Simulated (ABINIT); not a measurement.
# Completion of the band sum in GW: SiC (Moissanite)

Can a closure trick stand in for empty bands in GW on SiC (Moissanite)?

Main program and level: ABINIT 10.8.3; PBE and many-body steps on it, plane waves.

## 1. Set-up

It takes space group P6_3mc (No. 186, hexagonal). Conventional cell: a = 3.076 Å, b = 3.076 Å, c = 5.048 Å, α = 90.00°, β = 90.00°, γ = 120.00°. Nearest to Si lie 4 C at 1.87 to 1.94 Å. Nearest to C lie 4 Si at 1.87 to 1.94 Å. Farther neighbours are not listed.

The cell and positions come from the Crystallography Open Database and are kept as given unless a step says otherwise.

## 2. Empty states on the mesh, 6×6×4 mesh, 188 bands

This step: ABINIT 10.8.3; DFT, PBE, plane waves, norm-conserving pseudopotentials.

The sums over transitions need many empty states on a uniform mesh; this step solves for them.

Contents of run.abi:

```
acell 3*1.0 Angstrom
rprim 
  3.075999999976 0.000000000005 0.000000000000
  -1.537999999993 2.663894142018 0.000000000000
  0.000000000000 0.000000000000 5.048000000000
ntypat 2
znucl 14 6
natom 4
typat 1 1 2 2
xred 
  0.333333333333 0.666666666667 0.000000000000
  0.666666666667 0.333333333333 0.500000000000
  0.333333333333 0.666666666667 0.385000000000
  0.666666666667 0.333333333333 0.885000000000
pp_dirpath "pseudos"
pseudos "Si.upf, C.upf"
ecut 37
ngkpt 6 6 4
nshiftk 1
shiftk 0 0 0
kptopt 1
chksymbreak 0
irdden 1
istwfk *1
nband 188
prtvol 0
optdriver 6
gwr_task "HDIAGO"
paral_kgb 0
occopt 1
indata_prefix "in"
outdata_prefix "out"
tmpdata_prefix "tmp"
```

Launch:

```console
$ OMP_NUM_THREADS=1 mpirun -n 4 abinit run.abi > log
```

The log of the run:

```text
.Version 10.8.3 of ABINIT. v10.8.2 released Aug 2026.

 Symmetries : space group P6_3 m c (#186); Bravais hP (primitive hexag.)
[... echo of the input left out ...]
== DATASET  1 ==================================================================
-   mpi_nproc: 4, omp_nthreads: 1 (-1 if OMP is not activated)

--- !DatasetInfo
iteration_state: {dtset: 1, }
dimensions: {natom: 4, nkpt: 21, mband: 188, nsppol: 1, nspinor: 1, nspden: 1, mpw: 3018, }
cutoff_energies: {ecut:  37.0, pawecutdg:  -1.0, }
[...]
Indirect band gap semiconductor
 Fundamental gap:     2.329 (eV)
   VBM:     7.139 (eV) at k: [ 0.0000E+00,  0.0000E+00,  0.0000E+00]
   CBM:     9.468 (eV) at k: [ 3.3333E-01,  3.3333E-01,  0.0000E+00]
 Direct gap:         4.083 (eV) at k: [ 5.0000E-01,  0.0000E+00,  0.0000E+00]

== END DATASET(S) ==============================================================
================================================================================

 -outvars: echo values of variables after computation  --------
           etotal      0.0000000000E+00
            nband         188
             nkpt          21
          spgroup         186
 [... the other variables as echoed above ...]

 Calculation completed.
```

Elapsed: 2.9 min, on 4 MPI ranks of Arm Neoverse N1, shared host; peak memory 2.2 GiB.

This step gave:

```yaml
gap: 2.329 eV
k_of_the_valence_top: 0, 0, 0
k_of_the_conduction_bottom: 0.3333, 0.3333, 0
least_direct_gap: 4.083 eV
k_points_computed: 21
lowest_point_of_the_top_converged_band_above_the_valence_top: 131.0627 eV
```

On this mesh the gap is 2.329 eV.

The density comes from a self-consistent run that is not shown.

## 3. Screening, 6×6×4 mesh, 180 bands, screening to 228.6 eV

The RPA dielectric matrix is built and inverted for each q.

This step: RPA screening on PBE, plane waves, norm-conserving pseudopotentials.

Edit run.abi of step 2 so:

```diff
@@ -22,10 +22,11 @@
 chksymbreak 0
-irdden 1
 istwfk *1
-nband 188
-prtvol 0
-optdriver 6
-gwr_task "HDIAGO"
-paral_kgb 0
 occopt 1
+irdwfk 1
+optdriver 3
+nband 180
+ecuteps 8.4
+inclvkb 2
+awtr 1
+symchi 1
 indata_prefix "in"
```

The log of the run:

```text
.Version 10.8.3 of ABINIT. v10.8.2 released Aug 2026.

 Symmetries : space group P6_3 m c (#186); Bravais hP (primitive hexag.)
[... echo of the input left out ...]
== DATASET  1 ==================================================================
-   mpi_nproc: 4, omp_nthreads: 1 (-1 if OMP is not activated)

--- !DatasetInfo
iteration_state: {dtset: 1, }
dimensions: {natom: 4, nkpt: 21, mband: 180, nsppol: 1, nspinor: 1, nspden: 1, mpw: 3018, }
cutoff_energies: {ecut:  37.0, pawecutdg:  -1.0, }
electrons: {nelect:   1.60000000E+01, charge:   0.00000000E+00, occopt:   1.00000000E+00, tsmear:   1.00000000E-02, }

 SCREENING: Calculation of the susceptibility and dielectric matrices

 Based on a program developped by R.W. Godby, V. Olevano, G. Onida, and L. Reining.
 Incorporated in ABINIT by V. Olevano, G.-M. Rignanese, and M. Torrent.
.Using double precision arithmetic ; gwpc =  8

[... cell and pseudopotentials left out ...]
--------------------------------------------------------------------------------

 ==== K-mesh for the wavefunctions ====
 Number of points in the irreducible wedge :    21
[... list of points left out ...]
 Together with 12 symmetry operations and time-reversal symmetry
 yields   144 points in the full Brillouin Zone.

 ==== Q-mesh for the screening function ====
 Number of points in the irreducible wedge :    21
[... list of points left out ...]
 Together with 12 symmetry operations and time-reversal symmetry
 yields   144 points in the full Brillouin Zone.

 setmesh: FFT mesh size selected  =    24x   24x   40
          total number of points  =        23040

 vcoul_init : cutoff-mode = AUXILIARY_FUNCTION
 q-points for optical limit:   1
     1)      0.000010    0.000020    0.000030

- screening: taking advantage of time-reversal symmetry
- Maximum band index for partially occupied states nbvw = 8
- Remaining bands to be divided among processors   nbcw = 172
- Number of bands treated by each node ~43

 Number of electrons calculated from density =   16.0000; Expected =   16.0000
 average of density, n =  0.057319
 r_s =    1.6089
 omega_plasma =   23.0944 [eV]

 calculating chi0 at frequencies [eV] :
  1    0.000000E+00    0.000000E+00
  2    0.000000E+00    2.309436E+01

--------------------------------------------------------------------------------
  q-point number  1        q = ( 0.000000, 0.000000, 0.000000) [r.l.u.]
--------------------------------------------------------------------------------
[... chi0 elements left out ...]
 For q-point:  0.000010 0.000020 0.000030
  dielectric constant =   6.8425
  dielectric constant without local fields =   7.4944

  Average fulfillment of the sum rule on Im[epsilon] for q-point    1 :     91.89  [%]
[... wings left out ...]
  q-point number  2        q = ( 0.166667, 0.000000, 0.000000) [r.l.u.]
--------------------------------------------------------------------------------
[... chi0 elements left out ...]
  Average fulfillment of the sum rule on Im[epsilon] for q-point    2 :     95.03  [%]

 [... 19 further q-points ...]
```

Wall time 8.7 min (4 MPI ranks); peak memory 2.1 GiB; 35 min of CPU time.

Numbers from this step:

- ε∞ with local fields, on this mesh, along the program's q direction: 6.843
- the same without local fields: 7.494
- plasma frequency: 23.09 eV
- plane waves in the screening matrix: 313

Local fields lower ε∞ by 9 %.

## 4. 180 bands

The self-energy is evaluated for the states that the input lists, and the levels follow from it, in one-shot runs by the linearised quasiparticle equation.

This step: G0W0 on PBE, plane waves, norm-conserving pseudopotentials.

Edit run.abi of step 3 so:

```diff
@@ -25,8 +25,19 @@
 irdwfk 1
-optdriver 3
+optdriver 4
 nband 180
+gwcalctyp 0
+ecutsigx 37
+symsigma 1
+nkptgw 3
+kptgw 
+  0.0000000000 0.0000000000 0.0000000000
+  0.3333333333 0.3333333333 0.0000000000
+  0.5000000000 0.0000000000 0.0000000000
+bdgw 
+  6 10
+  7 10
+  7 10
 ecuteps 8.4
-inclvkb 2
-awtr 1
-symchi 1
+irdscr 1
+ppmodel 1
 indata_prefix "in"
```

The log of the run:

```text
.Version 10.8.3 of ABINIT. v10.8.2 released Aug 2026.

 Symmetries : space group P6_3 m c (#186); Bravais hP (primitive hexag.)
[... echo of the input left out ...]
== DATASET  1 ==================================================================
-   mpi_nproc: 4, omp_nthreads: 1 (-1 if OMP is not activated)

--- !DatasetInfo
iteration_state: {dtset: 1, }
dimensions: {natom: 4, nkpt: 21, mband: 180, nsppol: 1, nspinor: 1, nspden: 1, mpw: 3018, }
cutoff_energies: {ecut:  37.0, pawecutdg:  -1.0, }
electrons: {nelect:   1.60000000E+01, charge:   0.00000000E+00, occopt:   1.00000000E+00, tsmear:   1.00000000E-02, }

 SIGMA: Calculation of the GW corrections

 Based on a program developped by R.W. Godby, V. Olevano, G. Onida, and L. Reining.
 Incorporated in ABINIT by V. Olevano, G.-M. Rignanese, and M. Torrent.
.Using double precision arithmetic ; gwpc =  8

[... cell and pseudopotentials left out ...]
--------------------------------------------------------------------------------

 ==== K-mesh for the wavefunctions ====
 Number of points in the irreducible wedge :    21
[... list of points left out ...]
 Together with 12 symmetry operations and time-reversal symmetry
 yields   144 points in the full Brillouin Zone.

 ==== Q-mesh for screening function ====
 Number of points in the irreducible wedge :    21
[... list of points left out ...]
 Together with 12 symmetry operations and time-reversal symmetry
 yields   144 points in the full Brillouin Zone.

 vcoul_init : cutoff-mode = AUXILIARY_FUNCTION
 q-points for optical limit:   1
     1)      0.000010    0.000020    0.000030
 setmesh: FFT mesh size selected  =    27x   27x   54
          total number of points  =        39366

 Number of electrons calculated from density =   16.0000; Expected =   16.0000
 average of density, n =  0.057319
 r_s =    1.6089
 omega_plasma =   23.0944 [eV]

 === KS Band Gaps ===
  >>>> For spin  1
   Minimum direct gap =   4.0829 [eV], located at k-point      :   0.5000  0.0000  0.0000
   Fundamental gap    =   2.3294 [eV], Top of valence bands at :   0.0000  0.0000  0.0000
                                       Bottom of conduction at :   0.3333  0.3333  0.0000
 SIGMA fundamental parameters:
 PLASMON POLE MODEL  1
 number of plane-waves for SigmaX                 2997
 number of plane-waves for SigmaC and W            313
 number of plane-waves for wavefunctions          2997
 number of bands                                   180
 number of independent spin polarizations            1
 number of spinorial components                      1
 number of k-points in IBZ                          21
 number of q-points in IBZ                          21
 number of symmetry operations                      12
 number of k-points in BZ                          144
 number of q-points in BZ                          144
 number of frequencies for dSigma/dE                 9
 frequency step for dSigma/dE [eV]                0.25
 number of omega for Sigma on real axis              0
 max omega for Sigma on real axis  [eV]           0.00
 zcut for avoiding poles [eV]                     0.10

 EPSILON^-1 parameters (SCR file):
 dimension of the eps^-1 matrix on file            313
 dimension of the eps^-1 matrix used               313
 number of plane-waves for wavefunctions          2997
 number of bands                                   180
 number of q-points in IBZ                          21
 number of frequencies                               2
 number of real frequencies                          1
 number of imag frequencies                          1

 matrix elements of self-energy operator (all in [eV])

 Perturbative Calculation

--- !SelfEnergy_ee
iteration_state: {dtset: 1, }
kpoint     : [   0.000,    0.000,    0.000, ]
spin       : 1
KS_gap     :    4.620
QP_gap     :    5.487
Delta_QP_KS:    0.868
data: !SigmaeeData |
     Band     E0 <VxcDFT>   SigX SigC(E0)      Z dSigC/dE  Sig(E)    E-E0       E
        6   6.864 -15.055 -17.694   1.958   0.792  -0.263 -15.594  -0.539   6.325
        7   6.864 -15.055 -17.694   1.958   0.792  -0.263 -15.594  -0.539   6.325
        8   7.139 -14.882 -17.276   1.750   0.793  -0.261 -15.393  -0.511   6.628
        9  11.758 -12.188  -7.007  -4.738   0.806  -0.241 -11.831   0.357  12.115
       10  13.157 -12.746  -7.214  -5.130   0.793  -0.260 -12.427   0.319  13.477

--- !SelfEnergy_ee
iteration_state: {dtset: 1, }
kpoint     : [   0.333,    0.333,    0.000, ]
spin       : 1
KS_gap     :    6.371
QP_gap     :    7.417
Delta_QP_KS:    1.046
data: !SigmaeeData |
     Band     E0 <VxcDFT>   SigX SigC(E0)      Z dSigC/dE  Sig(E)    E-E0       E
        7   3.097 -12.979 -16.874   2.783   0.781  -0.280 -13.848  -0.869   2.228
[...]
--- !SelfEnergy_ee
iteration_state: {dtset: 1, }
kpoint     : [   0.500,    0.000,    0.000, ]
spin       : 1
KS_gap     :    4.083
QP_gap     :    5.014
Delta_QP_KS:    0.931
data: !SigmaeeData |
     Band     E0 <VxcDFT>   SigX SigC(E0)      Z dSigC/dE  Sig(E)    E-E0       E
[...]
8   5.651 -14.535 -17.688   2.273   0.789  -0.268 -15.229  -0.695   4.956
        9   9.734 -10.592  -6.058  -4.247   0.821  -0.218 -10.356   0.236   9.970
       10  11.338 -11.767  -6.941  -4.365   0.809  -0.236 -11.394   0.374  11.711

== END DATASET(S) ==============================================================
================================================================================

 -outvars: echo values of variables after computation  --------
           etotal      0.0000000000E+00
            nband         180
             nkpt          21
          spgroup         186
 [... the other variables as echoed above ...]

 Calculation completed.
```

It took 2.4 min on 4 MPI ranks; peak memory 2.3 GiB; 9.5 min of CPU time.

Numbers from this step:

* G0W0 gap on the points computed: 3.018 eV
* starting gap on the mesh: 2.329 eV
* k of the valence top: 0, 0, 0
* k of the conduction bottom: 0.3333, 0.3333, 0
* Z at the valence top: 0.793
* Z at the conduction bottom: 0.825
* least direct G0W0 gap on the computed points: 5.014 eV

The gap on the mesh goes from 2.33 eV to 3.02 eV, a correction of +0.69 eV.

## 5. Screening, 6×6×4 mesh, 23 bands, screening to 228.6 eV

This step: RPA screening on PBE, plane waves, norm-conserving pseudopotentials.

Edit run.abi of step 4 so:

```diff
@@ -25,19 +25,8 @@
 irdwfk 1
-optdriver 4
-nband 180
-gwcalctyp 0
-ecutsigx 37
-symsigma 1
-nkptgw 3
-kptgw 
-  0.0000000000 0.0000000000 0.0000000000
-  0.3333333333 0.3333333333 0.0000000000
-  0.5000000000 0.0000000000 0.0000000000
-bdgw 
-  6 10
-  7 10
-  7 10
+optdriver 3
+nband 23
 ecuteps 8.4
-irdscr 1
-ppmodel 1
+inclvkb 2
+awtr 1
+symchi 1
 indata_prefix "in"
```

The log of the run:

```text
.Version 10.8.3 of ABINIT. v10.8.2 released Aug 2026.

 Symmetries : space group P6_3 m c (#186); Bravais hP (primitive hexag.)
[... echo of the input left out ...]
== DATASET  1 ==================================================================
-   mpi_nproc: 4, omp_nthreads: 1 (-1 if OMP is not activated)

--- !DatasetInfo
iteration_state: {dtset: 1, }
dimensions: {natom: 4, nkpt: 21, mband: 23, nsppol: 1, nspinor: 1, nspden: 1, mpw: 3018, }
cutoff_energies: {ecut:  37.0, pawecutdg:  -1.0, }
electrons: {nelect:   1.60000000E+01, charge:   0.00000000E+00, occopt:   1.00000000E+00, tsmear:   1.00000000E-02, }

 SCREENING: Calculation of the susceptibility and dielectric matrices

 Based on a program developped by R.W. Godby, V. Olevano, G. Onida, and L. Reining.
 Incorporated in ABINIT by V. Olevano, G.-M. Rignanese, and M. Torrent.
.Using double precision arithmetic ; gwpc =  8

[... cell and pseudopotentials left out ...]
--------------------------------------------------------------------------------

 ==== K-mesh for the wavefunctions ====
 Number of points in the irreducible wedge :    21
[... list of points left out ...]
 Together with 12 symmetry operations and time-reversal symmetry
 yields   144 points in the full Brillouin Zone.

 ==== Q-mesh for the screening function ====
 Number of points in the irreducible wedge :    21
[... list of points left out ...]
 Together with 12 symmetry operations and time-reversal symmetry
 yields   144 points in the full Brillouin Zone.

 setmesh: FFT mesh size selected  =    24x   24x   40
          total number of points  =        23040

 vcoul_init : cutoff-mode = AUXILIARY_FUNCTION
 q-points for optical limit:   1
     1)      0.000010    0.000020    0.000030

- screening: taking advantage of time-reversal symmetry
- Maximum band index for partially occupied states nbvw = 8
- Remaining bands to be divided among processors   nbcw = 15
- Number of bands treated by each node ~3

 Number of electrons calculated from density =   16.0000; Expected =   16.0000
 average of density, n =  0.057319
 r_s =    1.6089
 omega_plasma =   23.0944 [eV]

 calculating chi0 at frequencies [eV] :
  1    0.000000E+00    0.000000E+00
  2    0.000000E+00    2.309436E+01

--------------------------------------------------------------------------------
  q-point number  1        q = ( 0.000000, 0.000000, 0.000000) [r.l.u.]
--------------------------------------------------------------------------------
[... chi0 elements left out ...]
 For q-point:  0.000010 0.000020 0.000030
  dielectric constant =   6.8039
  dielectric constant without local fields =   7.4439

  Average fulfillment of the sum rule on Im[epsilon] for q-point    1 :     37.32  [%]
[... wings left out ...]
  q-point number  2        q = ( 0.166667, 0.000000, 0.000000) [r.l.u.]
--------------------------------------------------------------------------------
[... chi0 elements left out ...]
  Average fulfillment of the sum rule on Im[epsilon] for q-point    2 :     67.87  [%]

 [... 19 further q-points ...]
```

Wall time 53 s (4 MPI ranks); peak memory 0.75 GiB.

This step gave:

* ε∞ with local fields, on this mesh, along the program's q direction: 6.804
* the same without local fields: 7.444
* plasma frequency: 23.09 eV
* plane waves in the screening matrix: 313

[end of part 1 of 2]

[Paths, hosts, dates, memory and timing lines, banners, echoed tables and standing remarks are left out of the program output.]

[Logs are printed without paths, hosts, clocks, repeated set-up lines and the standing remarks that a program may print on its own settings, such as how far it seeks lower states.]

[Runs of the session that timed out or met a known fault of the program may be left out.]

[Hosts, paths, dates, database ids (printed as entryN), source tags and the programs' standing remarks are cut or masked in the printed files.]

[G0W0 gaps are taken among the corrected bands and points alone; a level outside them can change the order at an edge.]

[Where the unnamed code stands beside ABINIT at settings called matched, ABINIT's density can come from a denser mesh and the files from another edition; pairs whose starting gaps differed by over 0.03 eV were left out, so agreement reads better than it is.]
